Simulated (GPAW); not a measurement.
Entries from a set of simulations; values are calculated unless marked as measured.

## Dielectric function and optical constants of RbBr

The structure is cubic, space group Fm-3m (No. 225). The conventional cell has a = 6.854 Å, b = 6.854 Å, c = 6.854 Å, α = 90.00°, β = 90.00°, γ = 90.00°. Nearest to Rb lie 6 Br at 3.43 Å. Nearest to Br lie 6 Rb at 3.43 Å. Farther neighbours and most contacts between anions are not listed.

```
Rb Br
1.0
     0.00000    3.42700    3.42700
     3.42700    0.00000    3.42700
     3.42700    3.42700    0.00000
Rb Br
1 1
Cartesian
  0.0000 0.0000 0.0000
  3.4270 3.4270 3.4270
```

```
method                                                                                           : DFT, PBE, plane-wave PAW (GPAW data sets), scalar-relativistic, RPA, optical limit (and 2 further levels or steps)
program                                                                                          : GPAW 26.7.0
settings of one run                                                                              : response mesh 9×9×9, line width 0.15 eV, local field cutoff 50 eV, cutoff 500 eV, RPA kernel
cost                                                                                             : 3 runs, 3.1 min in all on 1 thread of Arm Neoverse V1, shared host (the runs of this entry)
notes                                                                                            : The database entry behind the starting cell differs from later determinations by our own check (about 0.5 % short). Excitons and phonon-assisted transitions are missing; PBE gaps are as a rule too small, which pulls the onset down and ε∞ up. Distinct maxima of Im ε, read by a parabola through the highest points, lie at 5.42 eV (0.85), 7.25 eV (2.8), 9.37 eV (2.5) and 9.84 eV (2.7).
electronic dielectric constant ε∞, mean over x, y and z (by symmetry where fewer were run) (RPA) : 2.35
main peak of Im epsilon, first axis                                                              : 7.25 eV
centre of weight of the strongest loss peak in the window, first axis                            : 11.7 eV
```

At this level (PBE, RPA) RbBr has ε∞ = 2.35 and n = 1.54 at 1550 nm, and Im ε peaks at 7.3 eV. On the mesh the gap is 4.37 eV and the least direct gap 4.37 eV.

[Machine, clock and banner lines and Python warnings are left out of the logs.]

[Logs are printed without paths, hosts, clocks, repeated set-up lines and the standing remarks that a program may print on its own settings, such as how far it seeks lower states.]

[Hosts, paths, dates, database ids (printed as entryN), source tags and the programs' standing remarks are cut or masked in the printed files.]
